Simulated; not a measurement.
# Surface energy of Ir(100) and the energy of a 13-layer slab from a straight line through three slab energies

## Problem

A surface energy is a small difference between large total energies: that of a slab and that of the same number of atoms in the bulk. Anyone who computes one must decide where the bulk energy comes from. Here it can be drawn from the slabs themselves or taken from a separate bulk run.

The slabs are unrelaxed cuts of face-centred cubic iridium with two (100) faces and one atom a layer in the surface cell. Starting structures of one or more of the runs came from the Crystallography Open Database. All total energies are computed with the PBE functional.

| quantity | symbol | value | unit | origin |
| --- | --- | --- | --- | --- |
| total energy of the slab of 5 layers, one atom a layer | E_5 | −59673.8114 | eV | computed [1] |
| total energy of the slab of 8 layers, one atom a layer | E_8 | −95479.7208 | eV | computed [1] |
| total energy of the slab of 10 layers, one atom a layer | E_10 | −1.193503386×10⁵ | eV | computed [1] |
| area of the surface cell | A | 7.373 | Å² | from the cell, at the measured lattice constant |
| round value near the energy a layer, taken off to keep the numbers small | ε_0 | −11935.31 | eV | chosen origin |
| energy an atom of bulk Ir, separate run at its relaxed volume | ε' | −11935.3106 | eV | computed [2] |

[1] Computed: unnamed code, plane-wave DFT, PBE, built-in PAW.

[2] Computed: unnamed code, plane-wave PAW DFT, PBE; relaxation of a reference phase for chemical potentials.

Constants: 16.0218 J/m² per eV/Å².

1. Show how the energy of a slab depends on its number of layers N, and find the energy ε of a bulk-like layer from the slabs of 5, 8 and 10 layers.
2. Find the surface energy γ, and predict the energy of a slab of 13 layers.
3. Find what changes if the separate bulk energy ε′ replaces ε.
4. Judge from the other slabs how firmly three energies fix the line.

## Solution

### Why the energy is linear in thickness

Write the slab energy as a sum over layers. Layers near a face differ in energy from a bulk layer, and the sum of these differences at one face is Aγ. If the slab is thick enough that the two faces do not feel each other, this excess no longer depends on N, and an added layer adds only ε:

E(N) = 2Aγ + Nε

The interesting part sits in the last digits of E, so a round multiple of ε₀ is taken off first:

y(N) = E(N) − Nε₀ = 2Aγ + N(ε − ε₀)

This shifts the slope by a known amount and leaves the intercept alone. The three slabs give

y₅ = −59673.8114 − 5 × (−11935.31) = 2.7386 eV

y₈ = −95479.7208 − 8 × (−11935.31) = 2.7592 eV

y₁₀ = −119350.3386 − 10 × (−11935.31) = 2.7614 eV

### The slope: a bulk-like layer

Minimising the summed squares of the deviations from a line gives the slope

s = Σ(Nᵢ − N̄)(yᵢ − ȳ) / S_NN, with S_NN = Σ(Nᵢ − N̄)²

The means and the sum of squares are

N̄ = (5 + 8 + 10)/3 = 7.6667

ȳ = (2.7386 + 2.7592 + 2.7614)/3 = 2.7531 eV

S_NN = (5 − 7.6667)² + (8 − 7.6667)² + (10 − 7.6667)² = 12.667

The slope follows:

s = [(−2.6667) × (−0.0145) + 0.3333 × 0.0061 + 2.3333 × 0.0083] / 12.667 = 0.00474 eV

ε = ε₀ + s = −11935.31 + 0.00474 = −11935.3053 eV

### The intercept: two faces

The fitted line passes through the point of the means, so

2Aγ = ȳ − N̄s = 2.7531 − 7.6667 × 0.00474 = 2.717 eV

γ = 2.717/(2 × 7.373) × 16.0218 = 2.95 J/m²

For 13 layers the line gives

y₁₃ = 2.717 + 13 × 0.00474 = 2.779 eV

The predicted total energy is therefore 13ε₀ + 2.779 eV.

### A bulk energy from outside

With ε′ in place of ε, the estimate from a single slab is

γ′(N) = [E(N) − Nε′]/2A = γ + N(ε − ε′)/2A

Any mismatch is counted once for every layer. Here

ε − ε′ = −11935.3053 − (−11935.3106) = 0.0053 eV = 5.3 meV

γ′(10) = [−119350.3386 − 10 × (−11935.3106)]/(2 × 7.373) × 16.0218 = 2.767/(2 × 7.373) × 16.0218 = 3.01 J/m²

dγ′/dN = 0.0053/(2 × 7.373) × 16.0218 = 0.0058 J/m² a layer

A thicker slab, which ought to improve the result, makes this error larger.

The sign is the expected one. The slabs keep the measured lattice constant, while the separate bulk was relaxed to the PBE volume, so the bulk-like layers are strained and should lie higher. The two runs also differ in k mesh and smearing, which can shift the difference either way.

### How firmly three slabs fix the line

The three fitted energies lie within about 0.005 eV of their line, which suggests a precision that the rest of the series does not bear out.

Slab energies: the other members of the series, which the estimate doesn't use (computed: unnamed code, plane-wave DFT, PBE, built-in PAW):

| layers | E − Nε₀ (eV) |
| --- | --- |
| 1 | 2.811 |
| 2 | 2.802 |
| 3 | 2.708 |
| 4 | 2.762 |
| 6 | 2.714 |

Slabs of one and two layers have no bulk-like interior and need not obey the law. The slab of 6 layers should, yet it lies about 0.03 eV below the line. Quantum-size effects, in which electron states confined across the film cross the Fermi level as it thickens, and their sampling on a fixed k mesh are the likely causes; their shares are not separated here.

The slope changes by (Nᵢ − N̄)/S_NN for each unit of change in yᵢ, or about 0.2 in size for either end slab. An error of 0.03 eV there would move the slope by about 6 meV, as much as the whole difference ε − ε′. The law of the drift is exact for a given mismatch, but three slabs do not establish the size of this one. The same error would move γ by roughly 0.03 to 0.06 J/m².

| step | symbol | value | unit |
| --- | --- | --- | --- |
| energy of 5 layers less 5 ε₀ | y_5 | 2.7386 | eV |
| energy of 8 layers less 8 ε₀ | y_8 | 2.7592 | eV |
| energy of 10 layers less 10 ε₀ | y_10 | 2.7614 | eV |
| mean number of layers | N̄ | 7.6667 | – |
| mean of y | ȳ | 2.7531 | eV |
| sum of squared deviations of N | S_NN | 12.667 | – |
| slope of y against N | s | 0.00474 | eV |
| energy of a bulk-like layer | ε | −11935.3053 | eV |
| intercept: energy of the two faces | 2Aγ | 2.717 | eV |
| surface energy | γ | 2.95 | J/m² |
| predicted energy of 13 layers less 13 ε₀ | y_13 | 2.779 | eV |
| slope less separate bulk energy | ε- ε' | 5.3 | meV |
| estimate from the slab of 10 layers with the separate bulk energy | γ' | 3.01 | J/m² |
| drift of that estimate an added layer | dγ'/dN | 0.0058 | J/m² |

### Comparison with the thicker slab

| quantity | by hand | reference | unit | hand value less reference |
| --- | --- | --- | --- | --- |
| energy of the 13-layer slab less 13 ε₀ | 2.779 | 2.784 (a) | eV | −0.0050 |
| surface energy | 2.95 | 2.92 (b) | J/m² | +0.030 (+1.0 %) |

(a) Full calculation, as in [1].

(b) Full calculation at the same level: line through the slabs of 10 and 13 layers.

The 13-layer energy, which did not enter the fit, agrees with the prediction within the scatter of the series.

The two surface energies agree as well. The reference value is no sharper than the estimate: its line spans only three layers, so an error in either slab energy reaches the intercept multiplied by three or four. It also shares the 10-layer slab with the fit.

## Using the surface energy

In a Wulff construction for the shape of an iridium particle, the distance of a facet from the centre is proportional to its γ. A numerical error of one or two per cent shifts the (100) facets by the same fraction, which is tolerable unless two competing shapes are nearly equal in energy. The other faces should be computed with the same functional, so that part of its error cancels in the ratios.

An absolute use, such as the work of cleaving a crystal, bears less trust. PBE gives surface energies of metals too low, for the noble ones by a fifth or more, and agreement between slabs does not test this. The value also belongs to an ideal cut: relaxation lowers γ by a per cent or more, and the clean Ir(100) surface reconstructs into a quasi-hexagonal top layer, which lowers it further.

For either use, γ should come from a line through several slabs over a wide span of thickness. If an outside bulk energy must be used, it should be computed at the slabs' lattice constant, with matching smearing and an equivalent k mesh.

Measured cost of this study's runs, whether or not they are used above (PBE, Ir, cutoff 420 eV):

| run | atoms | k-mesh | hardware | wall time |
| --- | --- | --- | --- | --- |
| SCF | 1 | 15×15×1 | 2 threads of Arm Neoverse N1, shared host | 8.4 s |
| SCF | 2 | 15×15×1 | 2 threads of Arm Neoverse N1, shared host | 17 s |
| SCF | 3 | 15×15×1 | 2 threads of Arm Neoverse N1, shared host | 33 s |
| SCF | 4 | 15×15×1 | 2 threads of Arm Neoverse N1, shared host | 48 s |
| SCF | 5 | 15×15×1 | 2 threads of Arm Neoverse N1, shared host | 62 s |
| SCF | 6 | 15×15×1 | 2 threads of Arm Neoverse N1, shared host | 72 s |
| SCF | 8 | 15×15×1 | 2 threads of Arm Neoverse N1, shared host | 2 min |
| SCF | 10 | 15×15×1 | 2 threads of Arm Neoverse N1, shared host | 3.2 min |
| SCF | 13 | 15×15×1 | 2 threads of Arm Neoverse N1, shared host | 5.3 min |
| cell relaxation | 1 | 17×17×17 | 4 threads of Arm Neoverse V2, overloaded host | 13 s |
